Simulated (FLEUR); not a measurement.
# SrMn2P2: which magnetic order is lowest, part 2 of 3

Wanted: the moments of SrMn2P2 and the energy of each order that was tried.

FLEUR MaX-R8.1; LDA (VWN); all-electron FLAPW, Dirac cores, scalar-relativistic bands. The settings are cheaper than careful work needs.

So far. Step 2 (Order 1, typed as ferro ++): After 27 cycles the largest moment stands at 1.87 μB.

**3. Start 2: antiferro +-**

An opposed order shows whether neighbours prefer unlike signs.

inp.xml reads:

```
<?xml version="1.0" encoding="UTF-8" standalone="no"?>
<fleurInput fleurInputVersion="0.39">
   <comment>
      SrMn2P2
   </comment>
   <calculationSetup>
      <cutoffs Kmax="4.4" Gmax="13.2" GmaxXC="13.2" numbands="0"/>
      <scfLoop itmax="90" minDistance="0.00002" maxIterBroyd="15" imix="Anderson" alpha="0.05" precondParam="0.5" spinf="2.0" sdNocoIR="T"/>
      <coreElectrons ctail="T" frcor="F" kcrel="0" coretail_lmax="0"/>
      <xcFunctional name="vwn" relativisticCorrections="F"/>
      <magnetism jspins="2"/>
      <soc l_soc="F" theta="0.0" phi="0.0" spav="F"/>
      <expertModes spex="0" secvar="F"/>
      <geometryOptimization l_f="F" forcealpha="1.0" forcemix="BFGS" epsdisp="0.00001" epsforce="0.00001"/>
      <ldaU l_linMix="F" mixParam="0.05" spinf="1.0"/>
   </calculationSetup>
   <cell>
      <bzIntegration valenceElectrons="50.0" mode="hist" fermiSmearingEnergy="0.00183747">
         <kPointListSelection listName="default-1"/>
         <xi:include xmlns:xi="http://www.w3.org/2001/XInclude" href="kpts.xml"> </xi:include>
      </bzIntegration>
      <xi:include xmlns:xi="http://www.w3.org/2001/XInclude" href="sym.xml"> </xi:include>
      <bulkLattice scale="1.0">
         <bravaisMatrix>
            <row-1>    7.2787079598246507     0.0000000000000000     0.0000000000000000</row-1>
            <row-2>   -3.6393539799028765     6.3035459999352748     0.0000000000000000</row-2>
            <row-3>    0.0000000000000000     0.0000000000000000    13.4657102631900738</row-3>
         </bravaisMatrix>
      </bulkLattice>
   </cell>
   <atomSpecies>
      <species name="Strontium (Sr)" element="Sr" atomicNumber="38">
         <mtSphere radius="2.8" gridPoints="925" logIncrement="0.014"/>
         <atomicCutoffs lmax="12" lnonsphr="8"/>
         <electronConfig flipSpins="F">
            <coreConfig>(1s1/2) (2s1/2) (2p1/2) (2p3/2) (3s1/2) (3p1/2) (3p3/2) (3d3/2) (3d5/2)</coreConfig>
            <valenceConfig>(4s1/2) (4p1/2) (4p3/2) (5s1/2)</valenceConfig>
         </electronConfig>
         <energyParameters s="5" p="5" d="4" f="4"/>
         <lo type="SCLO" l="0" n="4" eDeriv="0"/>
         <lo type="SCLO" l="1" n="4" eDeriv="0"/>
      </species>
      <species name="Manganese 3.500" element="Mn" atomicNumber="25">
         <mtSphere radius="2.53" gridPoints="837" logIncrement="0.015"/>
         <atomicCutoffs lmax="12" lnonsphr="8"/>
         <electronConfig flipSpins="F">
            <coreConfig>(1s1/2) (2s1/2) (2p1/2) (2p3/2)</coreConfig>
            <valenceConfig>(3s1/2) (3p1/2) (3p3/2) (4s1/2) (3d3/2) (3d5/2)</valenceConfig>
            <stateOccupation state="(3d3/2)" spinUp="1.25" spinDown="0.75"/>
            <stateOccupation state="(3d5/2)" spinUp="3.0" spinDown="0.0"/>
         </electronConfig>
         <energyParameters s="4" p="4" d="3" f="4"/>
         <lo type="SCLO" l="0" n="3" eDeriv="0"/>
         <lo type="SCLO" l="1" n="3" eDeriv="0"/>
      </species>
      <species name="Manganese -3.500" element="Mn" atomicNumber="25">
         <mtSphere radius="2.53" gridPoints="837" logIncrement="0.015"/>
         <atomicCutoffs lmax="12" lnonsphr="8"/>
         <electronConfig flipSpins="F">
            <coreConfig>(1s1/2) (2s1/2) (2p1/2) (2p3/2)</coreConfig>
            <valenceConfig>(3s1/2) (3p1/2) (3p3/2) (4s1/2) (3d3/2) (3d5/2)</valenceConfig>
            <stateOccupation state="(3d3/2)" spinUp="0.75" spinDown="1.25"/>
            <stateOccupation state="(3d5/2)" spinUp="0.0" spinDown="3.0"/>
         </electronConfig>
         <energyParameters s="4" p="4" d="3" f="4"/>
         <lo type="SCLO" l="0" n="3" eDeriv="0"/>
         <lo type="SCLO" l="1" n="3" eDeriv="0"/>
      </species>
      <species name="Phosphorous (P)" element="P" atomicNumber="15">
         <mtSphere radius="1.65" gridPoints="547" logIncrement="0.021"/>
         <atomicCutoffs lmax="12" lnonsphr="8"/>
         <electronConfig flipSpins="F">
            <coreConfig>(1s1/2) (2s1/2) (2p1/2) (2p3/2)</coreConfig>
            <valenceConfig>(3s1/2) (3p1/2) (3p3/2)</valenceConfig>
            <stateOccupation state="(3p1/2)" spinUp="0.500000" spinDown="0.500000"/>
            <stateOccupation state="(3p3/2)" spinUp="1.000000" spinDown="1.000000"/>
         </electronConfig>
         <energyParameters s="3" p="3" d="3" f="4"/>
      </species>
   </atomSpecies>
   <atomGroups>
      <atomGroup species="Strontium (Sr)">
         <relPos label="                   1">.0000000000 .0000000000 .0000000000</relPos>
         <force calculate="T" relaxXYZ="TTT"/>
      </atomGroup>
      <atomGroup species="Manganese 3.500">
         <relPos label="                   2">-1.000/3.000 1.000/3.000 .3877740000</relPos>
         <force calculate="T" relaxXYZ="TTT"/>
      </atomGroup>
      <atomGroup species="Manganese -3.500">
         <relPos label="                   3">1.000/3.000 -1.000/3.000 -.3877740000</relPos>
         <force calculate="T" relaxXYZ="TTT"/>
      </atomGroup>
      <atomGroup species="Phosphorous (P)">
         <relPos label="                   4">-1.000/3.000 1.000/3.000 -.2940590000</relPos>
         <force calculate="T" relaxXYZ="TTT"/>
      </atomGroup>
      <atomGroup species="Phosphorous (P)">
         <relPos label="                   5">1.000/3.000 -1.000/3.000 .2940590000</relPos>
         <force calculate="T" relaxXYZ="TTT"/>
      </atomGroup>
   </atomGroups>
   <output dos="F" band="F" slice="F">
      <bandDOS minEnergy="-.5*Htr" maxEnergy="0.5*Htr" sigma="0.015" storeEVData="T"/>
      <plotting iplot="0" polar="F">
         <plot TwoD="T" vec1="  1.0  0.0  0.0" vec2="  0.0  1.0  0.0" vec3="  0.0  0.0  1.0" zero="  0.0  0.0  0.0" file="plot"/>
      </plotting>
      <moessbauerParams electricFieldGradient="F" isomerShift="F" coreHyperfine="F" valenceHyperfine="F"/>
   </output>
</fleurInput>
```

crystal.txt reads:

```
SrMn2P2
&input film=F cartesian=F /
3.85172637721  0.00000000000  0.00000000000
-1.92586318860  3.33569289109  0.00000000000
0.00000000000  0.00000000000  7.12574700000
1.8897261246
1.0 1.0 1.0

5
38 0.00000000000  0.00000000000  0.00000000000
25 0.66666666667  0.33333333333  0.38777400000 : 3.500
25 0.33333333333  0.66666666667  0.61222600000 : -3.500
15 0.66666666667  0.33333333333  0.70594100000
15 0.33333333333  0.66666666667  0.29405900000

&kpt div1=6 div2=6 div3=6 gamma=T /
```

Started as:

```bash
OMP_NUM_THREADS=1 inpgen -f crystal.txt > inpgen.log  # inp.xml is then edited as shown
OMP_NUM_THREADS=1 mpirun -n 4 fleur_MPI > fleur.log
```

Output:

```text
[banner, memory and clock lines left out]
Welcome to FLEUR        (www.flapw.de)
      MaX-Release 8.1          (www.max-centre.eu)

 ========== k-point set info ==========
 Selected k-point list: default-1
 k-point list type: mesh
 0 x 0 x 0
 Number of k points: 36

 ------------Calculation Setup---------------------------
 Number of PE/node        :            4
 Number of OMP-threads    :            1
 k-points in parallel     :            4
 pe's per k-point         :            1
 No of k-point loops      :            9
 Eigenvalue solver        :       lapack
 Number of basis functions:          933
 Approximate size of matrices (H+S) per k-point:         0.026 GB
 Iteration:     1   Distance:      10.42086301 me/bohr^3
 Iteration:     2   Distance:       9.35073118 me/bohr^3
 Iteration:     3   Distance:       7.46208778 me/bohr^3
 Iteration:     4   Distance:       4.63407684 me/bohr^3
 Iteration:     5   Distance:       4.11433983 me/bohr^3
 Iteration:     6   Distance:       2.48627650 me/bohr^3
 Iteration:     7   Distance:       1.92478030 me/bohr^3
 Iteration:     8   Distance:       2.05307168 me/bohr^3
 Iteration:     9   Distance:       0.91865790 me/bohr^3
 Iteration:    10   Distance:       0.72186707 me/bohr^3
 Iteration:    11   Distance:       0.25666993 me/bohr^3
 Iteration:    12   Distance:       0.24362370 me/bohr^3
 Iteration:    13   Distance:       0.11540442 me/bohr^3
 Iteration:    14   Distance:       0.12803428 me/bohr^3
 Iteration:    15   Distance:       0.02580638 me/bohr^3
 Iteration:    16   Distance:       0.02539778 me/bohr^3
 Iteration:    17   Distance:       0.02031040 me/bohr^3
 Iteration:    18   Distance:       0.01178495 me/bohr^3
 Iteration:    19   Distance:       0.00577571 me/bohr^3
 Iteration:    20   Distance:       0.00441985 me/bohr^3
 Iteration:    21   Distance:       0.00804789 me/bohr^3
 Iteration:    22   Distance:       0.00070798 me/bohr^3
 Iteration:    23   Distance:       0.00042055 me/bohr^3
 Iteration:    24   Distance:       0.00036690 me/bohr^3
 Iteration:    25   Distance:       0.00010221 me/bohr^3
 Iteration:    26   Distance:       0.00017082 me/bohr^3
 Iteration:    27   Distance:       0.00003119 me/bohr^3
 Iteration:    28   Distance:       0.00001215 me/bohr^3

 ********************************************************************
 Run finished successfully
 Stop message:
   all done
 ********************************************************************

--- out.xml (last complete iteration) ---
<iteration numberForCurrentRun="   28" overallNumber="   28">
         [... left out ...]
         <bandgap value="0.0000000001" units="eV"/>
         <sumValenceSingleParticleEnergies value="-27.5215466826" units="Htr"/>
         <FermiEnergy value="0.2959661740" units="Htr"/>
         <valenceDensity>
            <mtCharges spin="1">
               <mtCharge atomType="1" total="4.1819818" s="1.0435256" p="2.9390878" d="0.1858393" f="0.0113610"/>
               <mtCharge atomType="2" total="8.4625619" s="1.2389399" p="3.2990141" d="3.8928188" f="0.0239837"/>
               <mtCharge atomType="3" total="6.0441519" s="1.2069194" p="3.2541186" d="1.5490189" f="0.0253646"/>
               <mtCharge atomType="4" total="0.8786098" s="0.3592335" p="0.5014219" d="0.0170275" f="0.0008085"/>
               <mtCharge atomType="5" total="0.8627162" s="0.3581781" p="0.4808179" d="0.0222780" f="0.0012803"/>
            </mtCharges>
            <mtCharges spin="2">
               <mtCharge atomType="1" total="4.1819818" s="1.0435256" p="2.9390878" d="0.1858393" f="0.0113610"/>
               <mtCharge atomType="2" total="6.0441519" s="1.2069194" p="3.2541186" d="1.5490189" f="0.0253646"/>
               <mtCharge atomType="3" total="8.4625620" s="1.2389399" p="3.2990141" d="3.8928188" f="0.0239837"/>
               <mtCharge atomType="4" total="0.8627162" s="0.3581781" p="0.4808179" d="0.0222780" f="0.0012803"/>
               <mtCharge atomType="5" total="0.8786098" s="0.3592335" p="0.5014219" d="0.0170275" f="0.0008085"/>
            </mtCharges>
            <spinDependentCharge spin="1" total="25.0000000" interstitial="4.5699783" mtSpheres="20.4300217"/>
            <spinDependentCharge spin="2" total="25.0000000" interstitial="4.5699783" mtSpheres="20.4300217"/>
            <totalCharge value="49.9999999999"/>
         </valenceDensity>
         [... left out ...]
         <magneticMomentsInMTSpheres units="muBohr">
            <globalMagMoment atomType="1" vec="0.00000   0.00000   0.00000"/>
            <localMagMoment atomType="1" vec="0.00000   0.00000   0.00000"/>
            <globalMagMoment atomType="2" vec="0.00000   0.00000   2.41841"/>
            <localMagMoment atomType="2" vec="0.00000   0.00000   2.41841"/>
            <globalMagMoment atomType="3" vec="0.00000   0.00000  -2.41841"/>
            <localMagMoment atomType="3" vec="0.00000   0.00000  -2.41841"/>
            <globalMagMoment atomType="4" vec="0.00000   0.00000   0.01589"/>
            <localMagMoment atomType="4" vec="0.00000   0.00000   0.01589"/>
            <globalMagMoment atomType="5" vec="0.00000   0.00000  -0.01589"/>
            <localMagMoment atomType="5" vec="0.00000   0.00000  -0.01589"/>
         </magneticMomentsInMTSpheres>
         [... left out ...]
         <totalEnergy value="    -6171.4553687847" units="Htr">
            <sumOfEigenvalues value="    -3584.1068150796">
               <coreElectrons value="-3556.5852683970"/>
               <valenceElectrons value="-27.5215466826"/>
            </sumOfEigenvalues>
            <densityCoulombPotentialIntegral value="-9553.5925772804"/>
            <densityEffectivePotentialIntegral value="-9879.4663998007"/>
            <chargeDenXCDenIntegral value="-246.1625315637"/>
            <FockExchangeEnergyValence value="0.0000000000"/>
            <FockExchangeEnergyCore value="0.0000000000"/>
         [... left out ...]
            <tkbTimesEntropy value="0.0015448709"/>
            <freeEnergy value="-6171.4569136556"/>
            <extrapolationTo0K value="-6171.4561412202"/>
         </totalEnergy>
         <densityConvergence units="me/bohr^3">
            <chargeDensity spin="1" distance="0.0000062957"/>
            <chargeDensity spin="2" distance="0.0000062976"/>
            <overallChargeDensity distance="0.0000033252"/>
            <spinDensity distance="0.0000121464"/>
         </densityConvergence>
      </iteration>
```

Elapsed: 4.4 min, on 4 MPI ranks of Intel Xeon 6975P-C (Granite Rapids), shared host; peak memory 0.69 GiB; 18 min of CPU time.

Spin moment in the muffin-tin sphere by atom:

```csv
atom,spin moment in the muffin-tin sphere (μB)
Sr1,0.00
Mn2,2.42
Mn3,-2.42
P4,0.02
P5,-0.02
```

Read from the output:

```yaml
free_energy: -167933.8978 eV
program_s_band_gap_on_this_mesh_in_a_metal_only_a_level_spacing: 1.00e-10 eV
magnetization: 0 μB
final_state: antiferromagnetic
```

It lies 7.87 meV a seeded atom under the first start, and its largest moment is 2.42 μB against 1.87 μB.

**4. Start 3: no spin polarisation**

Without spin polarisation no moment can form, so the difference from the other runs is what forming moments gains.

inp.xml: that of step 3 with these lines changed.

```diff
@@ -10,3 +10,3 @@
       <xcFunctional name="vwn" relativisticCorrections="F"/>
-      <magnetism jspins="2"/>
+      <magnetism jspins="1"/>
       <soc l_soc="F" theta="0.0" phi="0.0" spav="F"/>
@@ -42,3 +42,3 @@
       </species>
-      <species name="Manganese 3.500" element="Mn" atomicNumber="25">
+      <species name="Manganese (Mn)" element="Mn" atomicNumber="25">
          <mtSphere radius="2.53" gridPoints="837" logIncrement="0.015"/>
@@ -48,17 +48,4 @@
             <valenceConfig>(3s1/2) (3p1/2) (3p3/2) (4s1/2) (3d3/2) (3d5/2)</valenceConfig>
-            <stateOccupation state="(3d3/2)" spinUp="1.25" spinDown="0.75"/>
-            <stateOccupation state="(3d5/2)" spinUp="3.0" spinDown="0.0"/>
-         </electronConfig>
-         <energyParameters s="4" p="4" d="3" f="4"/>
-         <lo type="SCLO" l="0" n="3" eDeriv="0"/>
-         <lo type="SCLO" l="1" n="3" eDeriv="0"/>
-      </species>
-      <species name="Manganese -3.500" element="Mn" atomicNumber="25">
-         <mtSphere radius="2.53" gridPoints="837" logIncrement="0.015"/>
-         <atomicCutoffs lmax="12" lnonsphr="8"/>
-         <electronConfig flipSpins="F">
-            <coreConfig>(1s1/2) (2s1/2) (2p1/2) (2p3/2)</coreConfig>
-            <valenceConfig>(3s1/2) (3p1/2) (3p3/2) (4s1/2) (3d3/2) (3d5/2)</valenceConfig>
-            <stateOccupation state="(3d3/2)" spinUp="0.75" spinDown="1.25"/>
-            <stateOccupation state="(3d5/2)" spinUp="0.0" spinDown="3.0"/>
+            <stateOccupation state="(3d3/2)" spinUp="1.000000" spinDown="1.000000"/>
+            <stateOccupation state="(3d5/2)" spinUp="1.500000" spinDown="1.500000"/>
          </electronConfig>
@@ -85,7 +72,4 @@
       </atomGroup>
-      <atomGroup species="Manganese 3.500">
+      <atomGroup species="Manganese (Mn)">
          <relPos label="                   2">-1.000/3.000 1.000/3.000 .3877740000</relPos>
-         <force calculate="T" relaxXYZ="TTT"/>
-      </atomGroup>
-      <atomGroup species="Manganese -3.500">
          <relPos label="                   3">1.000/3.000 -1.000/3.000 -.3877740000</relPos>
@@ -95,5 +79,2 @@
          <relPos label="                   4">-1.000/3.000 1.000/3.000 -.2940590000</relPos>
-         <force calculate="T" relaxXYZ="TTT"/>
-      </atomGroup>
-      <atomGroup species="Phosphorous (P)">
          <relPos label="                   5">1.000/3.000 -1.000/3.000 .2940590000</relPos>
```

crystal.txt: that of step 3 with these lines changed.

```diff
@@ -10,4 +10,4 @@
 38 0.00000000000  0.00000000000  0.00000000000
-25 0.66666666667  0.33333333333  0.38777400000 : 3.500
-25 0.33333333333  0.66666666667  0.61222600000 : -3.500
+25 0.66666666667  0.33333333333  0.38777400000
+25 0.33333333333  0.66666666667  0.61222600000
 15 0.66666666667  0.33333333333  0.70594100000
```

Output:

```text
[banner, memory and clock lines left out]
Welcome to FLEUR        (www.flapw.de)
      MaX-Release 8.1          (www.max-centre.eu)

 ========== k-point set info ==========
 Selected k-point list: default-1
 k-point list type: mesh
 0 x 0 x 0
 Number of k points: 36

 [... set-up left out ...]
 Iteration:     1   Distance:      13.86537528 me/bohr^3
 Iteration:     2   Distance:      10.82280395 me/bohr^3
 Iteration:     3   Distance:       8.94946137 me/bohr^3
 Iteration:     4   Distance:       5.49096179 me/bohr^3
 Iteration:     5   Distance:       3.65496731 me/bohr^3
[...]
<FermiEnergy value="0.2899525579" units="Htr"/>
         [... left out ...]
         <totalEnergy value="    -6171.4430324688" units="Htr">
            <sumOfEigenvalues value="    -3584.5163366773">
               <coreElectrons value="-3557.0160454123"/>
               <valenceElectrons value="-27.5002912650"/>
            </sumOfEigenvalues>
         [... left out ...]
            <freeEnergy value="-6171.4456038303"/>
            <extrapolationTo0K value="-6171.4443181495"/>
         </totalEnergy>
         <densityConvergence units="me/bohr^3">
            <chargeDensity spin="1" distance="0.0000190345"/>
         </densityConvergence>
      </iteration>
```

Elapsed: 50 s, on 4 MPI ranks; peak memory 0.42 GiB.

Read from the output:

| Quantity | Value |
| --- | --- |
| free energy | -167933.5900 eV |
| program's band gap on this mesh (in a metal only a level spacing) | 0.006010 eV |
| final state | non-magnetic (no spin polarisation) |

It lies 146 meV a seeded atom over the first start.

(Part 2 of 3 ends here.)

[Logs and program files are shortened in this print: banners, set-up blocks, solver, clock and traceback lines can be left out without a mark of their own.]

[Logs are printed without paths, hosts, clocks, repeated set-up lines and the standing remarks that a program may print on its own settings, such as how far it seeks lower states.]

[Hosts, paths, dates, database ids (printed as entryN), source tags and the programs' standing remarks are cut or masked in the printed files.]

[Where a cell is said to come from a database of computed structures, the database is the Materials Project.]
